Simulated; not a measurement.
# GdCo2Ge2: parallel and opposed starts, part 2 of 2

Wanted: the moments of GdCo2Ge2 and the energy of each order that was tried.

Plane-wave spin-polarised DFT; first run at PBEsol with U = 6 eV on Gd f; each input names its own settings.

So far, largest site moment (μB): step 2 (run 1 (ferro +++)) 7.09; step 3 (start moments [7.0, 2.0, -2.0, 0.0, 0.0] μB, initial order …) 7.09.

## (4) Order 3, typed as antiferro q=(0,1/2,0) +−+−−+

Level of this step: PBEsol with U = 6 eV on Gd f; plane-wave spin-polarised DFT, collinear, default PAW files, self-consistent single point.

Wavevectors q are in fractions of the reciprocal vectors of the first cell as typed.

This order needs a doubled cell of 10 atoms.

The input, input.yaml:

```yaml
crystal:
  lattice:
    - [-1.9751901181, 1.9751901181, 5.0459706757]
    - [3.9503802362, -3.9503802362, 10.0919413514]
    - [1.9751901181, 1.9751901181, -5.0459706757]
  atoms:
    - { symbol: Gd, position: [0.0, 0.0, 0.0], spin: 7.0 }
    - { symbol: Gd, position: [0.0, 0.5, 0.0], spin: -7.0 }
    - { symbol: Co, position: [0.25, 0.375, 0.5], spin: 2.0 }
    - { symbol: Co, position: [0.25, 0.875, 0.5], spin: -2.0 }
    - { symbol: Co, position: [0.75, 0.125, 0.5], spin: -2.0 }
    - { symbol: Co, position: [0.75, 0.625, 0.5], spin: 2.0 }
    - { symbol: Ge, position: [0.37005277, 0.185026385, 0.0] }
    - { symbol: Ge, position: [0.37005277, 0.685026385, 0.0] }
    - { symbol: Ge, position: [0.62994723, 0.314973615, 0.0] }
    - { symbol: Ge, position: [0.62994723, 0.814973615, 0.0] }
magnetization:
  spin_polarized: true
kpoints:
  mp_grid: { grid: [14, 7, 14] }
hamiltonian:
  xc: pbesol
  hubbard:
    sites: [{ species: Gd, l: f, u_eff: 6.0 }]
    projectors: ortho-atomic
scf:
  occupations: { method: fermi_dirac, width: 0.1 }
  lower_state_search: "off"
checkpoint:
  write: ground.run
  compress: false
  write_wavefunctions: false
  write_every: 100000
```

Command:

```
$ dft run input.yaml --threads 4 --pin off --max-ram 8192MiB --backend cpu --events-out ev --progress --plain --runs-dir out
```

Numbers of over 12 decimals in the logs are rounded to 6 here.

What it wrote:

```text
[...]
Crystal: 10 atoms, lattice volume = 157.490 Å³
Basis set: ecut = 420 eV, 3111 PW (Γ), FFT grids on a1+a3, a2+2a3, a3
Bands: 110, of which v1, the nominal top of the filled ones, is band 80 counted from 1 (79 counted from 0)
Symmetry: 4 space group operations
[...]
k-points: 372 of 1372
[...]
Starting moments: Σ|m| = 22 μB on 6 of 10 sites
[...]
Free energy (F): -55848.258768 eV
[...]
Internal energy: -55848.022890 eV  (E = F + TS)
E sigma→0 (E₀):  -55848.140829 eV
Entropy (-TS):   -0.235877 eV (-23.588 meV/atom)
Fermi energy:    15.608671 eV
[...]
Occupation matrices written to <dir>
[key lines of the parts left out:]
SCF converged after 23 iterations
Magnetization: 0.0000 μB (80.0000 up, 80.0000 down)
```

The job ended after 5.5 min (4 threads of Arm Neoverse V1, shared host; peak memory 6.9 GiB).

Site moment by atom:

```tsv
atom	site moment (μB)
Gd1	7.08
Gd2	-7.08
Co3	0.02
Co4	-0.02
Co5	-0.02
Co6	0.02
Ge7	0.00
Ge8	0.00
Ge9	0.00
Ge10	0.00
```

The run ends antiferromagnetic, with moments up to 7.08 μB; some typed moments fell under 0.15 μB.

## (5) Start 4: antiferro q=(0,0,1/2) +−+−−+

A self-consistent run from these starting moments shows which magnetic state they lead to.

The cell is doubled to 10 atoms to hold this order.

This run holds the same structure in another cell (b 11.535 → 5.768 Å, c 5.768 → 11.535 Å).

input.yaml, the sections that differ from step 4:

```yaml
crystal:
  lattice:
    - [-1.9751901181, 1.9751901181, 5.0459706757]
    - [1.9751901181, -1.9751901181, 5.0459706757]
    - [3.9503802362, 3.9503802362, -10.0919413514]
  atoms:
    - { symbol: Gd, position: [0.0, 0.0, 0.0], spin: 7.0 }
    - { symbol: Gd, position: [0.0, 0.0, 0.5], spin: -7.0 }
    - { symbol: Co, position: [0.25, 0.75, 0.25], spin: 2.0 }
    - { symbol: Co, position: [0.25, 0.75, 0.75], spin: -2.0 }
    - { symbol: Co, position: [0.75, 0.25, 0.25], spin: -2.0 }
    - { symbol: Co, position: [0.75, 0.25, 0.75], spin: 2.0 }
    - { symbol: Ge, position: [0.37005277, 0.37005277, 0.0] }
    - { symbol: Ge, position: [0.37005277, 0.37005277, 0.5] }
    - { symbol: Ge, position: [0.62994723, 0.62994723, 0.0] }
    - { symbol: Ge, position: [0.62994723, 0.62994723, 0.5] }
kpoints:
  mp_grid: { grid: [14, 14, 7] }
# magnetization, hamiltonian, scf, checkpoint: as in step 4
```

What it wrote:

```text
[...]
Crystal: 10 atoms, lattice volume = 157.490 Å³
Basis set: ecut = 420 eV, 3107 PW (Γ), FFT grids on a1+a2+a3, a2, −a1+a2
Bands: 110, of which v1, the nominal top of the filled ones, is band 80 counted from 1 (79 counted from 0)
Symmetry: 4 space group operations
[...]
k-points: 400 of 1372
[...]
Starting moments: Σ|m| = 22 μB on 6 of 10 sites
[...]
Free energy (F): -55848.265859 eV
[...]
Internal energy: -55848.032696 eV  (E = F + TS)
E sigma→0 (E₀):  -55848.149277 eV
Entropy (-TS):   -0.233162 eV (-23.316 meV/atom)
Fermi energy:    15.602545 eV
[...]
Occupation matrices written to <dir>
[key lines of the parts left out:]
SCF converged after 23 iterations
Magnetization: 0.0000 μB (80.0000 up, 80.0000 down)
```

Run time: 5.6 min. Hardware: 4 threads; peak memory 7.3 GiB.

The run ends antiferromagnetic, with moments up to 7.09 μB; some typed moments fell under 0.15 μB, 0.685 meV an atom below the first run in free energy.

## (6) Order 5, typed as antiferro q=(0,0,1/2) +−+−+−

This order needs a doubled cell of 10 atoms.

Changes to input.yaml since step 5:

```diff
@@ -10,4 +10,4 @@
     - { symbol: Co, position: [0.25, 0.75, 0.75], spin: -2.0 }
-    - { symbol: Co, position: [0.75, 0.25, 0.25], spin: -2.0 }
-    - { symbol: Co, position: [0.75, 0.25, 0.75], spin: 2.0 }
+    - { symbol: Co, position: [0.75, 0.25, 0.25], spin: 2.0 }
+    - { symbol: Co, position: [0.75, 0.25, 0.75], spin: -2.0 }
     - { symbol: Ge, position: [0.37005277, 0.37005277, 0.0] }
```

What it wrote:

```text
[...]
Crystal: 10 atoms, lattice volume = 157.490 Å³
Basis set: ecut = 420 eV, 3107 PW (Γ), FFT grids on a1+a2+a3, a2, −a1+a2
Bands: 110, of which v1, the nominal top of the filled ones, is band 80 counted from 1 (79 counted from 0)
Symmetry: 4 space group operations
[...]
k-points: 228 of 1372 (time reversal used)
[...]
Free energy (F): -55848.265858 eV
[...]
Internal energy: -55848.032695 eV  (E = F + TS)
E sigma→0 (E₀):  -55848.149277 eV
Entropy (-TS):   -0.233163 eV (-23.316 meV/atom)
Fermi energy:    15.602536 eV
[...]
Occupation matrices written to <dir>
[key lines of the parts left out:]
SCF converged after 22 iterations
Magnetization: 0.0000 μB (80.0000 up, 80.0000 down)
```

The job ended after 5.6 min (4 threads; peak memory 5.1 GiB; 22 min of CPU time).

The run ends antiferromagnetic, with moments up to 7.09 μB; some typed moments fell under 0.15 μB, 0.685 meV an atom below the first run in free energy.

## (7) Ranking

Lowest of the starts tried; no proof of the ground state; magnetic atoms are those with over 0.25 μB in the lowest state with moments; «order kept» is no where a typed moment turned over or fell under 0.15 μB. Ranking, by row:

```tsv
typed order	final state	order kept	energy over the lowest (meV an atom)	energy (meV a magnetic atom)	largest moment (μB)	net moment (μB a cell)	atoms
antiferro q=(0,0,1/2) +-+--+	antiferromagnetic	no	0	0	7.092	0	10
antiferro q=(0,0,1/2) +-+-+-	antiferromagnetic	no	0	0	7.092	0	10
ferro +++	ferromagnetic	no	0.685	3.427	7.086	7.249	5
ferri ++-	ferromagnetic	no	0.685	3.427	7.086	7.249	5
antiferro q=(0,1/2,0) +-+--+	antiferromagnetic	no	0.709	3.545	7.083	0	10
```

## (8) What came out

| Quantity | Value |
| --- | --- |
| lowest state found | antiferromagnetic (typed antiferro q=(0,0,1/2) +−+−−+) |
| largest site moment in that state | 7.09 μB |
| net moment a cell in that state | 0 μB |
| next state | ferromagnetic, 3.43 meV a magnetic atom higher |

What this shows: Of the runs that finished, the antiferromagnetic state from the start «antiferro q=(0,0,1/2) +−+−−+» lies lowest, with moments up to 7.09 μB, 3.4 meV a magnetic atom below the next, a ferromagnetic state. These are free energies at a smearing of 0.1 eV; extrapolated to zero width the step to the next state is 4.61 meV a magnetic atom.

Caveats: Only free energies at a smearing of 0.1 eV are compared; with states at the Fermi level the differences shift at zero width. Only 3 distinct collinear end states were compared; further patterns, canted and longer-period orders are not in the ranking. The cell is a computed entry of a database, at its computed volume; whether it is the phase that this substance takes at low temperature was not checked, so the results belong to this structure alone. The program's own search for lower states was off in the run that this rests on. The 4f shell is half filled, so it carries no orbital moment to first order.

[Logs and program files are shortened in this print: banners, set-up blocks, solver, clock and traceback lines can be left out without a mark of their own.]

[Logs are printed without paths, hosts, clocks, repeated set-up lines and the standing remarks that a program may print on its own settings, such as how far it seeks lower states.]

[Hosts, paths, dates, database ids (printed as entryN), source tags and the programs' standing remarks are cut or masked in the printed files.]

[Where a cell is said to come from a database of computed structures, the database is the Materials Project.]
